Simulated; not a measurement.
# Effective band structure of DyAl3

Wanted: the spectral function A(k,E) of DyAl3 along the parent's path. Spin–orbit coupling is left out of the bands unless a step names it.

Program: an electronic-structure code. Level of theory: DFT, LDA+U, plane-wave PAW, default files, scalar-relativistic, in the first sound run; inputs show where later runs differ. Results are calculated unless marked as measured.

In doubt: a part-filled 4f shell, where there is one, can sit in one of many states, so energies may not be the lowest and differences between runs may mislead; derivatives with an open 4f shell can jump between states, which bears on forces and vibrations.

## (1) Starting point

The structure is tetragonal, space group I4/mmm (No. 139). Conventional cell: a = 4.187 Å, b = 4.187 Å, c = 9.188 Å, α = 90.00°, β = 90.00°, γ = 90.00°. Dy has 12 Al at 2.96 to 3.11 Å nearest. Nearest to Al lie 8 Al at 2.96 to 3.11 Å and 4 Dy at 3.11 Å. Nearest to Al lie 4 Dy at 2.96 Å and 8 Al at 3.11 Å. Farther neighbours are not listed.

## (2) Unfolding onto the small cell

The supercell folds the bands of 4 small cells together. Projecting each state on the small cell's wave vectors undoes that and gives the initial-state part of what angle-resolved photoemission maps, without matrix elements.

Contents of input.yaml:

```yaml
crystal:
  lattice:
    - [-2.093309, 2.093309, 4.593992]
    - [2.093309, -2.093309, 4.593992]
    - [2.093309, 2.093309, -4.593992]
  atoms:
    - { symbol: Dy, position: [0.0, 0.0, 0.0], spin: 5.0 }
    - { symbol: Al, position: [0.25, 0.75, 0.5] }
    - { symbol: Al, position: [0.75, 0.25, 0.5] }
    - { symbol: Al, position: [0.5, 0.5, 0.0] }
magnetization:
  spin_polarized: true
kpoints:
  mp_grid: { grid: [12, 12, 12] }
  band_path:
    path:
      - [[0.0, 0.0, 0.0], [0.0, 0.0, 0.5], [0.25, 0.25, 0.25], [0.0, 0.5, 0.0], [0.0, 0.0, 0.0], [0.5, 0.5, -0.5], [0.301907, 0.698093, -0.301907]]
      - [[-0.301907, 0.301907, 0.301907], [0.0, 0.0, 0.0]]
      - [[0.0, 0.0, 0.5], [-0.103814, 0.103814, 0.5]]
      - [[0.5, 0.5, -0.103814], [0.5, 0.5, -0.5]]
    npoints: 5
scf:
  occupations: { method: fermi_dirac, width: 0.05 }
  n_extra_bands: 10
hamiltonian:
  xc: lda
  pseudopotentials: { kind: paw }
  hubbard: [{ species: Dy, l: f, u_eff: 6 }]
output:
  forces: true
  stress: true
  dos:
    projected: true
    de: 0.05
    e_range: [-30, 12]
    nscf_kmesh: { grid: [16, 16, 16] }
  fatbands: true
  eigenstates:
    kpoints:
      - [0.0, 0.0, 0.0]
      - [0.04035767, -0.04035767, 0.04035767]
      - [0.08071533, -0.08071533, 0.08071533]
      - [0.121073, -0.121073, 0.121073]
      - [0.16143067, -0.16143067, 0.16143067]
      - [0.20178833, -0.20178833, 0.20178833]
      # [... 46 more points ...]
      - [0.40357667, -0.40357667, -0.43499267]
      - [0.44393433, -0.44393433, -0.47535033]
    e_range: [-9.0, 4.0]
    unfold: { supercell_matrix: [[2, 0, -1], [0, 2, -1], [-1, -1, 2]] }
```

Started as:

```
> dft run input.yaml --threads 4 --pin off --max-ram 10240MiB --backend cpu --events-out ev --progress --plain --runs-dir out
```

Numbers of over 12 decimals in the logs are rounded to 6 here.

Log:

```text
Dy: projections on atomic orbitals take those of the free atom [Kr 4d10] 4f10 5s2 5p6 5d0 6s2, of charge +0.00 (hamiltonian.pseudopotentials.projection_atoms); the dataset's partial waves leave at most 3.1e-4 of an orbital's norm unspanned inside its sphere
Al: projections on atomic orbitals take those of the free atom [Ne] 3s2 3p1, of charge +0.00 (hamiltonian.pseudopotentials.projection_atoms); the dataset's partial waves leave at most 3.3e-8 of an orbital's norm unspanned inside its sphere
scf.n_extra_bands = 10 over 15 filled bands (N_el = 29.0): the run solves 25 bands
Engine: dft, x86_64-unknown-linux-gnu
Pseudopotentials: kind: paw
Pseudopotential: Dy, paw, valence charge 20, recommended cutoff 420 eV (normal), Dy.paw
Pseudopotential: Al, paw, valence charge 3, recommended cutoff 420 eV (normal), Al.paw
Functional definition: SPW92
  exchange = slater_x
  correlation = pw_c
Crystal: 4 atoms, lattice volume = 80.522 Å³
Basis set: ecut = 420 eV, 1555 PW (Γ)
Bands: 25, of which v1, the nominal top of the filled ones, is band 15 counted from 1 (14 counted from 0)
Symmetry: 16 space group operations
Space group: I4/mmm (ITA 139), of the structure as read, at distance tolerance 4.3e-5 Å
Magnetic group: BNS 139.531 (UNI 1191), of the structure as read, at distance tolerance 4.3e-5 Å
k-points: 163 of 1728
Non-local potential: Dy, projectors of the file, l = 0: 3, l = 1: 2, l = 2: 2, l = 3: 3
Non-local potential: Al, projectors of the file, l = 0: 2, l = 1: 2, l = 2: 1
PAW form: soft (Blöchl's): semilocal exchange-correlation on the pseudo side does not see the compensation charge
PAW frozen core: Dy, regenerated for the run's functional, and the local potential with it (the file was generated under x = pbe(κ = 0.804, μ = 0.219515), c = pbe(β = 0.066725))
PAW frozen core: Al, regenerated for the run's functional, and the local potential with it (the file was generated under x = pbe(κ = 0.804, μ = 0.219515), c = pbe(β = 0.066725))
PAW one-centre angular grid: Dy, 590 points (default); XC on 64 Gauss nodes
PAW one-centre angular grid: Al, 110 points (default); XC on 64 Gauss nodes
Initial density: superposition of atomic densities (chi_scale 0.1, normalization cell, long waves kept (reshape's long-wave potential 0.00 eV rms))
Initial wavefunctions: pseudopotential atomic-orbital guess
Functional: x = slater, c = lda
SCF iter   1: F=—  HF=-11928.919132 eV  |F-HF|=—  |Δ(HF+E_count)|=         —  Δρ=5.51e-2 (↑1.43e-2 ↓5.51e-2)  dr2=1.91e0  dr2_m=5.47e-1  M=5.166 μB ∫|m|=5.183 μB  β_m=0.30  ethr=3.10e-3  ⟨swp⟩=6.2  Hψ=42032  notcnv=0  defer=43
preconditioner: auto → Kerker (q_TF=auto, 2.301 Å⁻¹)  [metal: Δε(μ)=0.010 eV  Ē_g=7.196 eV  σ=0.050 eV  W_gap=0.05  n_scr=14 (ndim 8)  ℏωp=19.0 eV  f_vac=0.000  D(μ)=2.47/eV (n_scr^D=14)]
spin=Collinear: Kerker preconditioning applied to the charge; magnetization (m = ρ↑ − ρ↓) channel mixes plain (no charge-response kernel on spin).
SCF iter   2: F=—  HF=-11928.988958 eV  |F-HF|=—  |Δ(HF+E_count)|=   6.98e-2  Δρ=4.09e-2 (↑1.17e-2 ↓4.09e-2)  dr2=8.92e-1  dr2_m=3.81e-1  M=5.205 μB ∫|m|=5.226 μB  β_m=0.65  ethr=3.10e-3  ⟨swp⟩=2.0  Hψ=13637  notcnv=0
SCF iter   3: F=—  HF=-11929.495220 eV  |F-HF|=—  |Δ(HF+E_count)|=   5.06e-1  Δρ=9.44e-3 (↑9.44e-3 ↓7.04e-3)  dr2=1.90e-1  dr2_m=1.34e-3  M=5.262 μB ∫|m|=5.293 μB  β_m=0.57  ethr=3.07e-3  ⟨swp⟩=1.7  Hψ=12659  notcnv=0
SCF iter   4: F=—  HF=-11929.352739 eV  |F-HF|=—  |Δ(HF+E_count)|=   1.42e-1  Δρ=3.06e-3 (↑1.88e-3 ↓3.06e-3)  dr2=7.88e-3  dr2_m=2.79e-3  M=5.271 μB ∫|m|=5.302 μB  β_m=0.78  ethr=6.54e-4  ⟨swp⟩=3.1  Hψ=18020  notcnv=0  defer=1
SCF iter   5: F=—  HF=-11929.361970 eV  |F-HF|=—  |Δ(HF+E_count)|=   9.23e-3  Δρ=9.34e-4 (↑7.37e-4 ↓9.34e-4)  dr2=2.74e-3  dr2_m=9.24e-5  M=5.268 μB ∫|m|=5.298 μB  β_m=0.89  ethr=2.72e-5  ⟨swp⟩=2.0  Hψ=15814  notcnv=0
SCF iter   6: F=—  HF=-11929.360980 eV  |F-HF|=—  |Δ(HF+E_count)|=   9.91e-4  Δρ=3.76e-4 (↑1.57e-4 ↓3.76e-4)  dr2=2.29e-4  dr2_m=3.15e-5  M=5.267 μB ∫|m|=5.298 μB  β_m=0.89  ethr=9.46e-6  ⟨swp⟩=2.9  Hψ=15669  notcnv=0
SCF iter   7: F=—  HF=-11929.360957 eV  |F-HF|=—  |Δ(HF+E_count)|=   2.29e-5  Δρ=1.95e-4 (↑5.43e-5 ↓1.95e-4)  dr2=2.35e-5  dr2_m=1.07e-5  M=5.267 μB ∫|m|=5.298 μB  β_m=0.94  ethr=7.88e-7  ⟨swp⟩=1.5  Hψ=8884  notcnv=0
Initial density: handed on by an earlier stage of this run
SCF iter   1: F=—  HF=-11929.389929 eV  |F-HF|=—  |Δ(HF+E_count)|=         —  Δρ=1.71e-2 (↑2.56e-4 ↓1.71e-2)  dr2=3.35e-2  dr2_m=5.46e-2  M=5.257 μB ∫|m|=5.289 μB  ethr=3.45e-6  ⟨swp⟩=8.4  Hψ=54541  notcnv=0  defer=488
iteration 1: the SCF starts in the orbital order of the open f shells that the search before it chose, by its bands or by converging an SCF in each of two, with that order's moments; the next order that was found lies 12 meV higher
preconditioner: auto → Kerker (q_TF=auto, 2.301 Å⁻¹)  [metal: Δε(μ)=0.006 eV  Ē_g=8.482 eV  σ=0.050 eV  W_gap=0.03  n_scr=14 (ndim 8)  ℏωp=19.0 eV  f_vac=0.000  D(μ)=2.38/eV (n_scr^D=14)]
spin=Collinear: Kerker preconditioning applied to the charge; magnetization (m = ρ↑ − ρ↓) channel mixes plain (no charge-response kernel on spin).
SCF iter   2: F=—  HF=-11929.396312 eV  |F-HF|=—  |Δ(HF+E_count)|=   6.38e-3  Δρ=6.83e-4 (↑6.83e-4 ↓4.45e-4)  dr2=4.96e-4  dr2_m=1.84e-5  M=5.254 μB ∫|m|=5.286 μB  β_m=0.30  ethr=3.45e-6  ⟨swp⟩=3.2  Hψ=24953  notcnv=0
SCF iter   3: F=—  HF=-11929.396141 eV  |F-HF|=—  |Δ(HF+E_count)|=   1.71e-4  Δρ=4.54e-4 (↑4.54e-4 ↓2.43e-4)  dr2=1.53e-4  dr2_m=1.11e-5  M=5.254 μB ∫|m|=5.286 μB  β_m=0.42  ethr=1.71e-6  ⟨swp⟩=2.0  Hψ=12745  notcnv=0
SCF iter   4: F=—  HF=-11929.396105 eV  |F-HF|=—  |Δ(HF+E_count)|=   3.66e-5  Δρ=1.98e-4 (↑1.98e-4 ↓8.84e-5)  dr2=2.51e-5  dr2_m=3.95e-6  M=5.253 μB ∫|m|=5.286 μB  β_m=0.57  ethr=5.28e-7  ⟨swp⟩=1.9  Hψ=11427  notcnv=0
SCF iter   5: F=—  HF=-11929.396112 eV  |F-HF|=—  |Δ(HF+E_count)|=   7.14e-6  Δρ=8.34e-5 (↑1.79e-5 ↓8.34e-5)  dr2=1.81e-6  dr2_m=1.26e-6  M=5.253 μB ∫|m|=5.285 μB  β_m=0.78  ethr=8.66e-8  ⟨swp⟩=2.6  Hψ=12420  notcnv=0
SCF iter   6: F=—  HF=-11929.396124 eV  |F-HF|=—  |Δ(HF+E_count)|=   1.16e-5  Δρ=1.66e-5 (↑7.37e-6 ↓1.66e-5)  dr2=7.55e-8  dr2_m=9.11e-8  M=5.252 μB ∫|m|=5.285 μB  β_m=0.89  ethr=3.45e-10  ⟨swp⟩=6.8  Hψ=48041  notcnv=0
SCF iter   7: F=-11929.396125 eV  HF=-11929.396125 eV  |F-HF|=1.55e-9  |Δ(HF+E_count)|=   1.32e-6  Δρ=3.03e-6 (↑3.03e-6 ↓2.78e-6)  dr2=2.01e-8  dr2_m=1.31e-9  M=5.252 μB ∫|m|=5.285 μB  ethr=2.60e-10  ⟨swp⟩=6.6  Hψ=37643  notcnv=0
SCF 1 converged in 7 iterations: F = -11929.396125 eV  dr2 = 2.01e-8
  greatest PAW one-centre occupation: 1.001 electrons in one spin orbital (limit 2), on the Dy atom at site 0 (counted from 0), in its partial waves of l = 0
NSCF: frozen V_eff on 49 k-points
NSCF: frozen V_eff on 349 k-points
[...]
SCF converged after 14 iterations (7 of them in the search for the orbital order of the open f shells)
Magnetization: 5.2524 μB (17.1262 up, 11.8738 down)
Absolute magnetization: 5.2832 μB (∫|ρ↑−ρ↓|, with the PAW one-centre terms)
Spin contamination: 0.0140 ħ² per cell (⟨S²⟩ above its minimum at these occupations)
Per-site moments (μB) at R_I (Å): [(5.096247, 1.221159), (0.010535, 1.221159), (0.010535, 1.221159), (-0.000811961, 1.221159)]
Free energy (F): -11929.396125 eV
Harris-Foulkes:  -11929.396125 eV  (|F-HF|=1.55e-9)
Internal energy: -11929.376506 eV  (E = F + TS)
E sigma→0 (E₀):  -11929.386315 eV
Entropy (-TS):   -0.019619 eV (-4.905 meV/atom)
Fermi energy:    9.016076 eV
--- Per-component energies (eV) ---
  E_band       = -69.172066
  E_kinetic    = 446.574160
  E_local      = -4201.107784  (includes V_loc(G=0)·N_el)
  E_nonlocal   = 782.862848
  E_hartree    = 1777.861722
  E_xc         = -304.301640
  E_vxc        = -303.932979  (∫ρ·V_xc dr)
  E_hubbard    = 0.159590  (on-site DFT+U / exact-exchange correction)
  E_vhub       = -26.646107  (the Hubbard potential's part of the band-sum identity)
  E_paw        = -8007.279257  (= ΣΔE_a)
  E_vpaw       = -322.641862  (= ΣTr[D̂ρ^β])
  E_aug_tail   = -0.000014  (compensation charges beyond the density's cutoff)
  E_ewald      = -2425.887801
  E_core_change = 1.741670  (= ΣΔE_core)
  E_smearing   = -0.019619  (= −TS)
  E_closure    = 0.000000  (closes the sum)
  Σ components = -11929.396125   (vs F -11929.396125, Δ=0.00e0)
--- Forces (eV/Å), atoms counted from 1 ---
  atom   1  Dy    -0.00000000     0.00000000     0.00000000
  atom   2  Al    -0.00000000     0.00000000    -0.00000000
  atom   3  Al     0.00000000    -0.00000000     0.00000000
  atom   4  Al     0.00000000    -0.00000000    -0.00000000
  max |Σ_I F_I| component: 1.39e-17 eV/Å
--- Stress (GPa, compression-positive) ---
       -5.110989      -0.000000       0.000000
       -0.000000      -5.110989      -0.000000
        0.000000      -0.000000      -4.769107
  P = ⅓ Tr σ = -4.9970 GPa (-49.970 kbar)
--- Band table (eV; the first three rows and the last of 326) ---
  k-point 0 ↑: bands = [... 11 lower, 1.6553, 6.1391, 7.3064, 7.7991, 7.8718, 7.8718, 9.6607, 10.9413, ... 6 higher]
  k-point 1 ↑: bands = [... 11 lower, 1.6559, 6.2619, 6.9805, 7.2667, 7.7251, 8.2062, 9.6918, 10.4550, ... 6 higher]
  k-point 2 ↑: bands = [... 11 lower, 1.6577, 6.3717, 6.5581, 6.5831, 7.5796, 8.4001, 8.5552, 11.8342, ... 6 higher]
  k-point 162 ↓: bands = [... 11 lower, 9.4361, 10.3966, 10.7940, 10.7940, 11.0030, 11.0131, 11.0725, 11.0725, ... 6 higher]
Occupation matrices written to <dir>
```

Elapsed: 44 s, on 4 threads of Intel Xeon Platinum 8488C (Sapphire Rapids), shared host; peak memory 1.3 GiB.

Reading the cycles: dr2 is the Hartree energy of the density residual (eV), the measure of convergence; HF is the Harris–Foulkes estimate of the energy, which meets the free energy F at convergence.

This step gave:

* free energy: -11929.3961 eV
* energy at zero smearing: -11929.3863 eV
* smearing term TS: 0.01962 eV
* Fermi energy: 9.016 eV
* magnetization: 5.252 μB
* absolute magnetization: 5.283 μB
* site moments: 5.096, 0.01054, 0.01054, -8.12e-4 μB
* symmetry operations: 16
* pressure: -4.997 GPa
* zero of energy: Fermi level
* share of occupied states in no projected shell: 0.0034 of the occupied states in the window
* DOS at the Fermi level: 2.552 states/eV/cell

A(k,E), total, spin up over k along the path and E. Zero: Fermi level.

Ten even steps from '_' (0.01 eV⁻¹) to '@' (2.14 eV⁻¹), each cell a mean:
```
______::..____::::__..::--::::______..__......__......__..__
..____..::______..____::..__..::....______....____........__
________::::..________..________........______..__..::....__
________..++==--......__________________________....::--..--
________....::........__________________________________--..
____________..::..____________________________________::::..
____________....--..____________________::________::--++....
__________..--====----::....____________....______::##++====
____________..--++==--..__________________..__..--====--==::
__________________....::..________________..--::::::________
____________::..__________________________::..::::..______::
____________..____--..____________________..::....__________
__________::______....__________________________::__________
__________..________....______________________::____________
________..____________..__________________..::..____________
________..________________________________::________________
________::____________..::______________....________________
______....______________::..____________::__________________
______--________________..--__________..::__________________
----++==------------------++++--------**--------------------
==++**==------------------==##======**++--------------------
%%@@**++++++++++++++++++++++++@@%%@@%%++++++++++++++++++++++
```
Columns: k along the path (Å⁻¹) from 0 to 6.52 (not evenly spaced); rows upwards: E (eV) from -8.70 to 3.59.

A(k,E), total, spin dn over k along the path and E. Zero: Fermi level.

Values in eV⁻¹, 12 rows by 16 columns, each cell a mean:
```
0.20 0.26 0.50 0.17 0.29 0.18 0.57 0.40 0.33 0.27 0.22 0.27 0.25 0.34 0.33 0.28
0.89 0.84 1.29 1.52 0.97 0.99 0.85 0.88 0.85 0.87 0.91 0.77 0.88 1.01 1.23 1.31
0.38 0.38 0.50 0.63 0.60 0.53 0.40 0.42 0.35 0.37 0.42 0.35 0.37 0.45 0.62 0.69
0.06 0.11 0.16 0.30 0.61 0.42 0.23 0.14 0.08 0.07 0.23 0.17 0.08 0.45 1.09 0.54
0.08 0.08 0.07 0.47 0.86 0.67 0.32 0.12 0.07 0.08 0.08 0.29 0.31 0.77 0.72 0.65
0.04 0.04 0.03 0.36 0.15 0.19 0.18 0.05 0.04 0.03 0.07 0.33 0.49 0.37 0.06 0.25
0.03 0.05 0.13 0.20 0.20 0.42 0.09 0.05 0.03 0.04 0.08 0.22 0.36 0.22 0.04 0.09
0.34 0.34 0.58 0.38 0.39 0.53 0.51 0.33 0.34 0.34 0.35 0.52 0.66 0.42 0.42 0.38
0.09 0.12 0.33 0.10 0.14 0.15 0.37 0.11 0.09 0.09 0.14 0.47 0.27 0.17 0.20 0.10
0.02 0.18 0.26 0.08 0.02 0.05 0.30 0.14 0.02 0.02 0.28 0.14 0.05 0.09 0.08 0.08
0.03 0.38 0.02 0.04 0.03 0.03 0.03 0.43 0.04 0.04 0.39 0.02 0.01 0.01 0.01 0.04
0.59 0.23 0.01 0.01 0.02 0.01 0.01 0.22 0.61 0.62 0.10 0.01 0.01 0.01 0.01 0.01
```
Columns: k along the path (Å⁻¹) from 0 to 6.52 (not evenly spaced); rows upwards: E (eV) from -8.70 to 3.59.

Electronic bands along the path, in eV, zero at the Fermi level; # counts the bands kept:

```
          point  up #11  up #12  up #13  up #14  down #6  down #7  down #8  down #9
              Γ   -1.21   -1.14   -1.14    0.65    -0.97    -0.97    -0.93     0.40
0.40 of the way   -2.37   -1.49   -0.98   -0.39    -2.21    -1.25    -0.83    -0.26
              X   -2.84   -1.95   -1.59   -0.75    -2.83    -1.76    -1.40    -0.50
0.40 of the way   -3.16   -1.53   -1.48   -0.86    -3.10    -1.34    -1.32    -0.62
              P   -3.52   -1.24   -1.24   -0.64    -3.44    -1.03    -1.03    -0.50
0.40 of the way   -2.28   -1.81   -1.23   -0.19    -2.17    -1.64    -1.05    -0.01
              N   -2.42   -0.89    0.16    1.08    -2.26    -0.72     0.48     1.43
0.40 of the way   -1.98   -0.71   -0.17    0.25    -1.80    -0.55     0.02     0.47
              Γ   -1.21   -1.14   -1.14    0.65    -0.97    -0.97    -0.93     0.40
0.40 of the way   -0.98   -0.98   -0.13    1.61    -0.85    -0.85     0.01     1.07
              M   -0.59   -0.59    0.13    1.61    -0.58    -0.58     0.42     1.39
0.60 of the way   -0.74   -0.67    0.63    1.58    -0.66    -0.44     0.83     1.55
              S   -0.86   -0.37   -0.11    1.09    -0.71    -0.11     0.07     1.37
     jump to S0   -0.86   -0.37   -0.11    1.09    -0.71    -0.11     0.07     1.37
0.40 of the way   -1.66   -0.84   -0.46   -0.22    -1.46    -0.75    -0.26    -0.04
              Γ   -1.21   -1.14   -1.14    0.65    -0.97    -0.97    -0.93     0.40
      jump to X   -2.84   -1.95   -1.59   -0.75    -2.83    -1.76    -1.40    -0.50
0.40 of the way   -2.62   -2.20   -1.38   -0.72    -2.60    -2.01    -1.20    -0.47
              R   -2.78   -1.82   -0.96   -0.60    -2.60    -1.78    -0.76    -0.35
      jump to G   -2.78   -1.82   -0.96   -0.60    -2.60    -1.78    -0.76    -0.35
0.40 of the way   -3.06    0.18    0.21    0.82    -2.93     0.41     0.47     0.98
              M   -0.59   -0.59    0.13    1.61    -0.58    -0.58     0.42     1.39
```

Of the projections kept (Dy s, Dy d, Dy f, Al s, Al p, not projected), the largest for each band there; the rest of the weight can lie on other orbitals:

| point | up #11 | up #12 | up #13 | up #14 | down #6 | down #7 | down #8 | down #9 |
| --- | --- | --- | --- | --- | --- | --- | --- | --- |
| Γ | Dy d 0.78 | Al p 0.57 | Al p 0.57 | Al s 0.98 | Al p 0.61 | Al p 0.61 | Dy d 0.75 | Al s 0.74 |
| X | Al p 0.98 | Al p 0.39 | Al p 0.95 | Dy d 0.62 | Al p 0.97 | Al p 0.40 | Al p 0.94 | Dy d 0.59 |
| P | Al p 0.80 | Al p 0.72 | Al p 0.72 | Al p 0.71 | Al p 0.82 | Al p 0.73 | Al p 0.73 | Al p 0.70 |
| N | Al s 0.58 | Dy d 0.53 | Dy d 0.71 | Dy d 0.75 | Al s 0.57 | Dy d 0.50 | Dy d 0.69 | Dy d 0.70 |
| Γ | Dy d 0.78 | Al p 0.57 | Al p 0.57 | Al s 0.98 | Al p 0.61 | Al p 0.61 | Dy d 0.75 | Al s 0.74 |
| M | Al p 0.98 | Al p 0.98 | Dy d 0.51 | Dy d 0.95 | Al p 0.94 | Al p 0.94 | Dy d 0.48 | Dy f 0.98 |

(Part 1 of 3 ends here.)

[Logs are printed without paths, hosts, clocks, repeated set-up lines and the standing remarks that a program may print on its own settings, such as how far it seeks lower states.]

[Hosts, paths, dates, database ids (printed as entryN), source tags and the programs' standing remarks are cut or masked in the printed files.]

[Maps of the electrostatic potential energy from the program leave out the sawtooth potential of an applied field or a dipole correction, so their vacuum need not be flat; work functions include it.]
